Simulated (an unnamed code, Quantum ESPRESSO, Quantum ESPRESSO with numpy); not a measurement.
# K2Se: band edges in two programs, part 3 of 4

Aim: do two plane-wave programs agree on the gap, masses and deformation potentials of K2Se?

Quantum ESPRESSO 7.5 and the unnamed code; DFT LDA, scalar-relativistic, plane waves, GBRV ultrasoft pseudopotentials (the session's first sound run).

So far, hole density-of-states mass at 300 K (m_e): step 5 (transport from the interpolated bands, Quantum ESPRESSO) 26.3. Also gap on the ground-state mesh (eV): step 2 (ground state, Quantum ESPRESSO) 2.11.

## (6) Deformation potentials, Quantum ESPRESSO

Levels of different cells share no zero. Differences between bands need none; single edges are taken against the potential at the nuclei and a deep semicore band.

This step gave:

```yaml
bulk_modulus: 21.8 GPa
conduction_volume_potential: -0.594 eV, from the deepest semicore band
valence_volume_potential: 1.453 eV, from the deepest semicore band
c11: 35.2 GPa
c12: 14.8 GPa
c44: 8.8 GPa
effective_acoustic_potentials: 0.59 eV, electrons, as the scattering model takes them: the volume part, with a shear part where a uniaxial potential or b and d were obtained; below cubic symmetry the r.m.s. over the strain directions that were run, each counted once
volume_deformation_potential_of_the_gap: -2.048 eV, dE_gap/dlnV
pressure_coefficient_of_the_gap: 93.8 meV/GPa
```

Central differences at +-0.01; hydro per unit volume strain; trig: xy = yz = xz; mean over a degenerate set; potential at the nuclei: smooth potential under a Gaussian of 0.2 Å, mean over atoms; neither reference gives absolute potentials. Deformation, by row:

```csv
strain,band,point,kx (Å⁻¹),ky (Å⁻¹),kz (Å⁻¹),"dE/d(strain), from the electrostatic potential at the nuclei (eV)",the same from the deepest semicore band (eV),lowest branch less the mean (eV),highest branch less the mean (eV)
hydro,conduction,Γ,0,0,0,-0.53,-0.594,-,-
hydro,valence,X,-0.848,0,0,1.517,1.453,0,0
zz,conduction,Γ,0,0,0,-0.528,-0.596,-,-
zz,valence,X,-0.848,0,0,1.015,0.948,-0.298,0.298
zz,valence,X,0,0,-0.848,2.524,2.457,0,0
trig,conduction,Γ,0,0,0,-0.02,-0.023,-,-
trig,valence,X,-0.848,0,0,-0.012,-0.015,-2.143,2.143
```

One per cent more volume, by uniform scaling, moves the gap of 2.11 eV by -20 meV.

## (7) Zone-centre phonons and dielectric response, Quantum ESPRESSO

The response to fields and displacements at Γ gives ε∞, the Born charges and the optical modes.

This step: DFT LDA, scalar-relativistic, plane waves, GBRV ultrasoft pseudopotentials (Quantum ESPRESSO 7.5).

ph.in

```
phonons
 &inputph
    prefix='x',
    outdir='./tmp',
    fildyn='g.dyn',
    tr2_ph=1.0d-16,
    epsil=.true.,
 /
0.000000000 0.000000000 0.000000000
```

scf.in

```
 &control
    calculation='scf',
    prefix='x',
    outdir='./tmp',
    pseudo_dir='./pseudo',
    tprnfor=.true.,
    tstress=.true.,
 /
 &system
    ibrav=0,
    nat=3,
    ntyp=2,
    ecutwfc=40.0,
    ecutrho=240.0,
    occupations='fixed',
    nbnd=14,
 /
 &electrons
    conv_thr=1.0d-12,
    mixing_beta=0.7,
    electron_maxstep=100,
 /
ATOMIC_SPECIES
 K      39.0983  K.upf
 Se     78.9710  Se.upf
CELL_PARAMETERS angstrom
     0.000000000    3.703401391    3.703401391
     3.703401391    0.000000000    3.703401391
     3.703401391    3.703401391    0.000000000
ATOMIC_POSITIONS crystal
 K      0.250000000   0.250000000   0.250000000
 K      0.750000000   0.750000000   0.750000000
 Se     0.000000000   0.000000000   0.000000000
K_POINTS automatic
 6 6 6 0 0 0
```

Run with:

```
$ OMP_NUM_THREADS=1 mpirun -n 4 ph.x -nk 4 -in ph.in > ph.out
```

What it wrote:

```text
[banner, memory and clock lines left out]
Program PHONON v.7.5

     ./tmp/x.save/

     IMPORTANT: XC functional enforced from input :
     Exchange-correlation= PZ
                           (   1   1   0   0   0   0   0)
     Any further DFT definition will be discarded
     Please, verify this is what you really want

     G-vector sticks info

     Reading collected, re-writing distributed wavefunctions in ./tmp/

     Number and degeneracy of irreps per q-point
       N         xq(1)         xq(2)         xq(3)   N irreps
       1   0.000000000   0.000000000   0.000000000       3
        3   3   3

     Calculation of q =    0.0000000   0.0000000   0.0000000

     phonons

     bravais-lattice index     =            0
     lattice parameter (alat)  =       9.8973  a.u.
     unit-cell volume          =     685.5339 (a.u.)^3
     number of atoms/cell      =            3
     number of atomic types    =            2
     kinetic-energy cut-off    =      40.0000  Ry
     charge density cut-off    =     240.0000  Ry
     convergence threshold     =      1.0E-16
     beta                      =       0.7000
     number of iterations used =            4
     Exchange-correlation= PZ
                           (   1   1   0   0   0   0   0)

     celldm(1)=    9.89725  celldm(2)=    0.00000  celldm(3)=    0.00000
     celldm(4)=    0.00000  celldm(5)=    0.00000  celldm(6)=    0.00000

     crystal axes: (cart. coord. in units of alat)
               a(1) = (  0.0000  0.7071  0.7071 )
               a(2) = (  0.7071  0.0000  0.7071 )
               a(3) = (  0.7071  0.7071  0.0000 )

     reciprocal axes: (cart. coord. in units 2 pi/alat)
               b(1) = ( -0.7071  0.7071  0.7071 )
               b(2) = (  0.7071 -0.7071  0.7071 )
               b(3) = (  0.7071  0.7071 -0.7071 )

     Atoms inside the unit cell:

     Cartesian axes

     site n.  atom      mass           positions (alat units)
        1  K      39.0983   tau(    1) = (    0.35355    0.35355    0.35355  )
        2  K      39.0983   tau(    2) = (    1.06066    1.06066    1.06066  )
        3  Se     78.9710   tau(    3) = (    0.00000    0.00000    0.00000  )

     Computing dynamical matrix for
                    q = (   0.0000000   0.0000000   0.0000000 )

     49 Sym.Ops. (with q -> -q+G )

     G cutoff =  595.4987  (  43143 G-vectors)     FFT grid: ( 50, 50, 50)
     G cutoff =  396.9991  (  23409 G-vectors)  smooth grid: ( 40, 40, 40)
     number of k points=    16
                       cart. coord. in units 2pi/alat
        k(    1) = (   0.0000000   0.0000000   0.0000000), wk =   0.0092593
        k(    2) = (   0.1178511   0.1178511  -0.1178511), wk =   0.0740741
        k(    3) = (   0.2357023   0.2357023  -0.2357023), wk =   0.0740741
        k(    4) = (  -0.3535534  -0.3535534   0.3535534), wk =   0.0370370
        k(    5) = (   0.2357023   0.0000000  -0.0000000), wk =   0.0555556
        k(    6) = (   0.3535534   0.1178511  -0.1178511), wk =   0.2222222
        k(    7) = (  -0.2357023  -0.4714045   0.4714045), wk =   0.2222222
        k(    8) = (  -0.1178511  -0.3535534   0.3535534), wk =   0.2222222
        k(    9) = (   0.0000000  -0.2357023   0.2357023), wk =   0.1111111
        k(   10) = (   0.4714045   0.0000000  -0.0000000), wk =   0.0555556
        k(   11) = (  -0.1178511  -0.5892557   0.5892557), wk =   0.2222222
        k(   12) = (  -0.0000000  -0.4714045   0.4714045), wk =   0.1111111
        k(   13) = (  -0.7071068   0.0000000   0.0000000), wk =   0.0277778
        k(   14) = (  -0.2357023  -0.4714045   0.7071068), wk =   0.2222222
        k(   15) = (  -0.1178511  -0.3535534   0.5892557), wk =   0.2222222
        k(   16) = (  -0.7071068   0.2357023   0.0000000), wk =   0.1111111

     PseudoPot. # 1 for K  read from file:
     ./pseudo/K.upf
     Pseudo is Ultrasoft + core correction, Zval =  9.0
     Using radial grid of  841 points,  6 beta functions with:
                l(1) =   0
                l(2) =   0
                l(3) =   1
                l(4) =   1
                l(5) =   2
                l(6) =   2
     Q(r) pseudized with  6 coefficients,  rinner =    1.500   1.500   1.500
                                                       1.500   1.500

     PseudoPot. # 2 for Se read from file:
     ./pseudo/Se.upf
     Pseudo is Ultrasoft + core correction, Zval =  6.0
     Using radial grid of  877 points,  6 beta functions with:
                l(1) =   0
                l(2) =   0
                l(3) =   1
                l(4) =   1
                l(5) =   2
                l(6) =   2
     Q(r) pseudized with  8 coefficients,  rinner =    1.300   1.300   1.300
                                                       1.300   1.300

     Mode symmetry, O_h (m-3m)  point group:

     Electric field:
     Dielectric constant
     Born effective charges as d Force / d E

     Atomic displacements:
     There are    3 irreducible representations

     Representation     1      3 modes -  To be done

     Representation     2      3 modes -  To be done

     Representation     3      3 modes -  To be done

     Alpha used in Ewald sum =   2.3000

     Electric Fields Calculation

      thresh= 1.000E-02 alpha_mix =  0.700 |ddv_scf|^2 =  2.222E-07

      thresh= 4.714E-05 alpha_mix =  0.700 |ddv_scf|^2 =  2.795E-08

      thresh= 1.672E-05 alpha_mix =  0.700 |ddv_scf|^2 =  1.886E-10

      thresh= 1.373E-06 alpha_mix =  0.700 |ddv_scf|^2 =  1.740E-11

      thresh= 4.172E-07 alpha_mix =  0.700 |ddv_scf|^2 =  6.176E-13

      thresh= 7.859E-08 alpha_mix =  0.700 |ddv_scf|^2 =  8.510E-16

      thresh= 2.917E-09 alpha_mix =  0.700 |ddv_scf|^2 =  4.041E-17

     End of electric fields calculation

          Dielectric constant in cartesian axis

          (       3.453248030      -0.000000000       0.000000000 )
          (       0.000000000       3.453248030      -0.000000000 )
          (      -0.000000000       0.000000000       3.453248030 )

          Effective charges (d Force / dE) in cartesian axis without acoustic sum rule applied (asr)

           atom    1  K     Mean Z*:        0.91188
      Ex  (        0.91188       -0.00000       -0.00000 )
      Ey  (       -0.00000        0.91188       -0.00000 )
      Ez  (       -0.00000       -0.00000        0.91188 )
           atom    2  K     Mean Z*:        0.91188
      Ex  (        0.91188        0.00000       -0.00000 )
      Ey  (       -0.00000        0.91188       -0.00000 )
      Ez  (       -0.00000       -0.00000        0.91188 )
           atom    3  Se    Mean Z*:       -1.85251
      Ex  (       -1.85251        0.00000       -0.00000 )
      Ey  (        0.00000       -1.85251        0.00000 )
      Ez  (        0.00000        0.00000       -1.85251 )

          Effective charges Sum: Mean:       -0.02875
             -0.02875       -0.00000       -0.00000
              0.00000       -0.02875       -0.00000
             -0.00000       -0.00000       -0.02875

          Effective charges (d Force / dE) in cartesian axis with asr applied:
           atom    1  K     Mean Z*:        0.92146
      E*x (        0.92146       -0.00000       -0.00000 )
      E*y (       -0.00000        0.92146       -0.00000 )
      E*z (       -0.00000       -0.00000        0.92146 )
           atom    2  K     Mean Z*:        0.92146
      E*x (        0.92146        0.00000        0.00000 )
      E*y (       -0.00000        0.92146       -0.00000 )
      E*z (        0.00000       -0.00000        0.92146 )
           atom    3  Se    Mean Z*:       -1.84293
      E*x (       -1.84293        0.00000        0.00000 )
      E*y (        0.00000       -1.84293        0.00000 )
      E*z (        0.00000        0.00000       -1.84293 )

     Representation #   1 modes #   1   2   3

     Self-consistent Calculation

      thresh= 1.000E-02 alpha_mix =  0.700 |ddv_scf|^2 =  4.082E-07

      thresh= 6.389E-05 alpha_mix =  0.700 |ddv_scf|^2 =  7.452E-08

      thresh= 2.730E-05 alpha_mix =  0.700 |ddv_scf|^2 =  6.799E-11

      thresh= 8.246E-07 alpha_mix =  0.700 |ddv_scf|^2 =  1.267E-13

      thresh= 3.560E-08 alpha_mix =  0.700 |ddv_scf|^2 =  3.884E-15

      thresh= 6.232E-09 alpha_mix =  0.700 |ddv_scf|^2 =  3.301E-17

     End of self-consistent calculation

     Convergence has been achieved

     Representation #   2 modes #   4   5   6

     Self-consistent Calculation

      thresh= 1.000E-02 alpha_mix =  0.700 |ddv_scf|^2 =  6.090E-08

      thresh= 2.468E-05 alpha_mix =  0.700 |ddv_scf|^2 =  8.628E-09

      thresh= 9.289E-06 alpha_mix =  0.700 |ddv_scf|^2 =  1.452E-10

[...]
thresh= 2.455E-09 alpha_mix =  0.700 |ddv_scf|^2 =  1.621E-17

     End of self-consistent calculation

     Convergence has been achieved

     Representation #   3 modes #   7   8   9

     Self-consistent Calculation

      thresh= 1.000E-02 alpha_mix =  0.700 |ddv_scf|^2 =  2.294E-07

      thresh= 4.789E-05 alpha_mix =  0.700 |ddv_scf|^2 =  3.700E-08

      thresh= 1.923E-05 alpha_mix =  0.700 |ddv_scf|^2 =  2.044E-10

      thresh= 1.430E-06 alpha_mix =  0.700 |ddv_scf|^2 =  8.608E-12

      thresh= 2.934E-07 alpha_mix =  0.700 |ddv_scf|^2 =  1.271E-14

      thresh= 1.127E-08 alpha_mix =  0.700 |ddv_scf|^2 =  1.973E-16

      thresh= 1.404E-09 alpha_mix =  0.700 |ddv_scf|^2 =  6.121E-18

     End of self-consistent calculation

     Convergence has been achieved

     Number of q in the star =    1
     List of q in the star:
          1   0.000000000   0.000000000   0.000000000

          Dielectric constant in cartesian axis

          (       3.453248030      -0.000000000       0.000000000 )
          (       0.000000000       3.453248030      -0.000000000 )
          (      -0.000000000       0.000000000       3.453248030 )

          Effective charges (d Force / dE) in cartesian axis without acoustic sum rule applied (asr)

           atom    1  K     Mean Z*:        0.91188
      Ex  (        0.91188       -0.00000       -0.00000 )
      Ey  (       -0.00000        0.91188       -0.00000 )
      Ez  (       -0.00000       -0.00000        0.91188 )
           atom    2  K     Mean Z*:        0.91188
      Ex  (        0.91188        0.00000       -0.00000 )
      Ey  (       -0.00000        0.91188       -0.00000 )
      Ez  (       -0.00000       -0.00000        0.91188 )
           atom    3  Se    Mean Z*:       -1.85251
      Ex  (       -1.85251        0.00000       -0.00000 )
      Ey  (        0.00000       -1.85251        0.00000 )
      Ez  (        0.00000        0.00000       -1.85251 )

          Effective charges Sum: Mean:       -0.02875
             -0.02875       -0.00000       -0.00000
              0.00000       -0.02875       -0.00000
             -0.00000       -0.00000       -0.02875

          Effective charges (d Force / dE) in cartesian axis with asr applied:
           atom    1  K     Mean Z*:        0.92146
      E*x (        0.92146       -0.00000       -0.00000 )
      E*y (       -0.00000        0.92146       -0.00000 )
      E*z (       -0.00000       -0.00000        0.92146 )
           atom    2  K     Mean Z*:        0.92146
      E*x (        0.92146        0.00000        0.00000 )
      E*y (       -0.00000        0.92146       -0.00000 )
      E*z (        0.00000       -0.00000        0.92146 )
           atom    3  Se    Mean Z*:       -1.84293
      E*x (       -1.84293        0.00000        0.00000 )
      E*y (        0.00000       -1.84293        0.00000 )
      E*z (        0.00000        0.00000       -1.84293 )

     Diagonalizing the dynamical matrix

     q = (    0.000000000   0.000000000   0.000000000 )

 **************************************************************************
     freq (    1) =       0.081398 [THz] =       2.715139 [cm-1]
     freq (    2) =       0.081398 [THz] =       2.715139 [cm-1]
     freq (    3) =       0.081398 [THz] =       2.715139 [cm-1]
     freq (    4) =       3.911801 [THz] =     130.483624 [cm-1]
     freq (    5) =       3.911801 [THz] =     130.483624 [cm-1]
     freq (    6) =       3.911801 [THz] =     130.483624 [cm-1]
     freq (    7) =       4.154213 [THz] =     138.569628 [cm-1]
     freq (    8) =       4.154213 [THz] =     138.569628 [cm-1]
     freq (    9) =       4.154213 [THz] =     138.569628 [cm-1]
 **************************************************************************

     Mode symmetry, O_h (m-3m)  point group:

     freq (   1-   3) =          2.7  [cm-1]   --> T_1u G_15  G_4- I
     freq (   4-   6) =        130.5  [cm-1]   --> T_2g G_25' G_5+ R
     freq (   7-   9) =        138.6  [cm-1]   --> T_1u G_15  G_4- I
```

ε∞:

```
3.45 0.00 0.00
0.00 3.45 0.00
0.00 0.00 3.45
```

Born charge (rows field, columns displacement), before the sum rule (e), principal values of the symmetric part by kind of site:

```csv
atom,atoms with these values,low,middle,high,mean
K1,2,0.91,0.91,0.91,0.91
Se3,1,-1.85,-1.85,-1.85,-1.85
```

In full for Se3:

```
-1.85  0.00  0.00
 0.00 -1.85  0.00
 0.00  0.00 -1.85
```

Normalised displacements of the dynamical-matrix file; no sum rule. The modes at Γ (shares of kinetic energy by element, %):

```csv
mode,frequency (cm⁻¹),symmetry,K %,Se %
1,2.7,T_1u G_15 G_4- I,50,50
2,2.7,T_1u G_15 G_4- I,50,50
3,2.7,T_1u G_15 G_4- I,50,50
4,130.5,T_2g G_25' G_5+ R,100,0
5,130.5,T_2g G_25' G_5+ R,100,0
6,130.5,T_2g G_25' G_5+ R,100,0
7,138.6,T_1u G_15 G_4- I,50,50
8,138.6,T_1u G_15 G_4- I,50,50
9,138.6,T_1u G_15 G_4- I,50,50
```

Displacements in mode 6 (130.5 cm⁻¹), the largest set to 1:
```
K1  -0.67  1.00 -0.66
K2   0.67 -1.00  0.66
Se3  0.00  0.00  0.00
```

Displacements in mode 7 (138.6 cm⁻¹), the largest set to 1:
```
K1   0.91 -1.00 -0.96
K2   0.91 -1.00 -0.96
Se3 -0.90  0.99  0.95
```

The ε∞ is isotropic, 3.45. Mean Born charge (rows field, columns displacement), before the sum rule: K1 0.91, Se3 -1.85 e.

## (8) Modes, infrared intensities and the static constant, Quantum ESPRESSO

The dynamical matrix is diagonalised with the sum rule, and the modes' dipoles give the ionic part of the static constant.

dynmat.in

```
 &input
    fildyn='g.dyn',
    asr='simple',
    fileig='dynmat.eig',
    lperm=.true.,
 /
```

Run with:

```
$ dynmat.x -in dynmat.in > dynmat.out
```

What it wrote:

```text
[banner, memory and clock lines left out]
Program DYNMAT v.7.5

     Reading Dynamical Matrix from file g.dyn
     ...Force constants read
     ...epsilon and Z* read
     A direction for q was not specified:TO-LO splitting will be absent

     Polarizability (A^3 units)
     multiply by 0.550131 for Clausius-Mossotti correction
        19.831883    0.000000   -0.000000
        -0.000000   19.831883    0.000000
         0.000000   -0.000000   19.831883

     IR activities are in (D/A)^2/amu units

# mode   [cm-1]    [THz]      IR
    1     -0.00   -0.0000    0.0000
    2     -0.00   -0.0000    0.0000
    3     -0.00   -0.0000    0.0000
    4    130.40    3.9094    0.0000
    5    130.40    3.9094    0.0000
    6    130.40    3.9094    0.0000
    7    138.54    4.1534    1.9943
    8    138.54    4.1534    1.9943
    9    138.54    4.1534    1.9943

Electronic dielectric permittivity tensor (relative, adimensional)
         3.453248    0.000000   -0.000000
        -0.000000    3.453248    0.000000
         0.000000   -0.000000    3.453248

 ... with zone-center polar mode contributions
         5.634709   -0.000000   -0.000000
        -0.000000    5.634709    0.000000
        -0.000000    0.000000    5.634709

0    -0.000000   0.000000   )
 ( -0.000000   0.000000    -0.579237   0.000000    -0.000000   0.000000   )
 ( -0.000000   0.000000     0.573557   0.000000     0.000000   0.000000   )
     freq (    9) =       4.153399 [THz] =     138.542482 [cm-1]
 (  0.000000   0.000000     0.000000   0.000000    -0.579237   0.000000   )
 (  0.000000   0.000000     0.000000   0.000000    -0.579237   0.000000   )
 (  0.000000   0.000000    -0.000000   0.000000     0.573557   0.000000   )
 **************************************************************************
```

Unit eigenvectors of the mass-weighted matrix after the sum rule; no LO-TO term. The modes at Γ (shares of kinetic energy by element, %):

```csv
mode,frequency (cm⁻¹),symmetry,K %,Se %
1,0.0,T_1u G_15 G_4- I,50,50
2,0.0,T_1u G_15 G_4- I,50,50
3,0.0,T_1u G_15 G_4- I,50,50
4,130.4,T_2g G_25' G_5+ R,100,0
5,130.4,T_2g G_25' G_5+ R,100,0
6,130.4,T_2g G_25' G_5+ R,100,0
7,138.5,T_1u G_15 G_4- I,50,50
8,138.5,T_1u G_15 G_4- I,50,50
9,138.5,T_1u G_15 G_4- I,50,50
```

Each mode apart, no LO-TO term. Infrared lines, with heights relative to the strongest:

```csv
position (cm⁻¹),lines merged,label,"IR intensity, relative"
130,3,T_2g G_25' G_5+ R,0.0
139,3,T_1u G_15 G_4- I,100
```

ε₀ (ions relaxed, fixed cell):

```
5.63 0.00 0.00
0.00 5.63 0.00
0.00 0.00 5.63
```

The highest mode in this list at Γ, 138.5 cm⁻¹, has its largest share on K (50 % of the kinetic energy). The infrared spectrum is led by the line at 139 cm⁻¹ (T_1u G_15 G_4- I).

(Part 3 of 4 ends here.)

[Launcher and loader lines and one remark on files are left out of these logs.]

[Logs are printed without paths, hosts, clocks, repeated set-up lines and the standing remarks that a program may print on its own settings, such as how far it seeks lower states.]

[Hosts, paths, dates, database ids (printed as entryN), source tags and the programs' standing remarks are cut or masked in the printed files.]
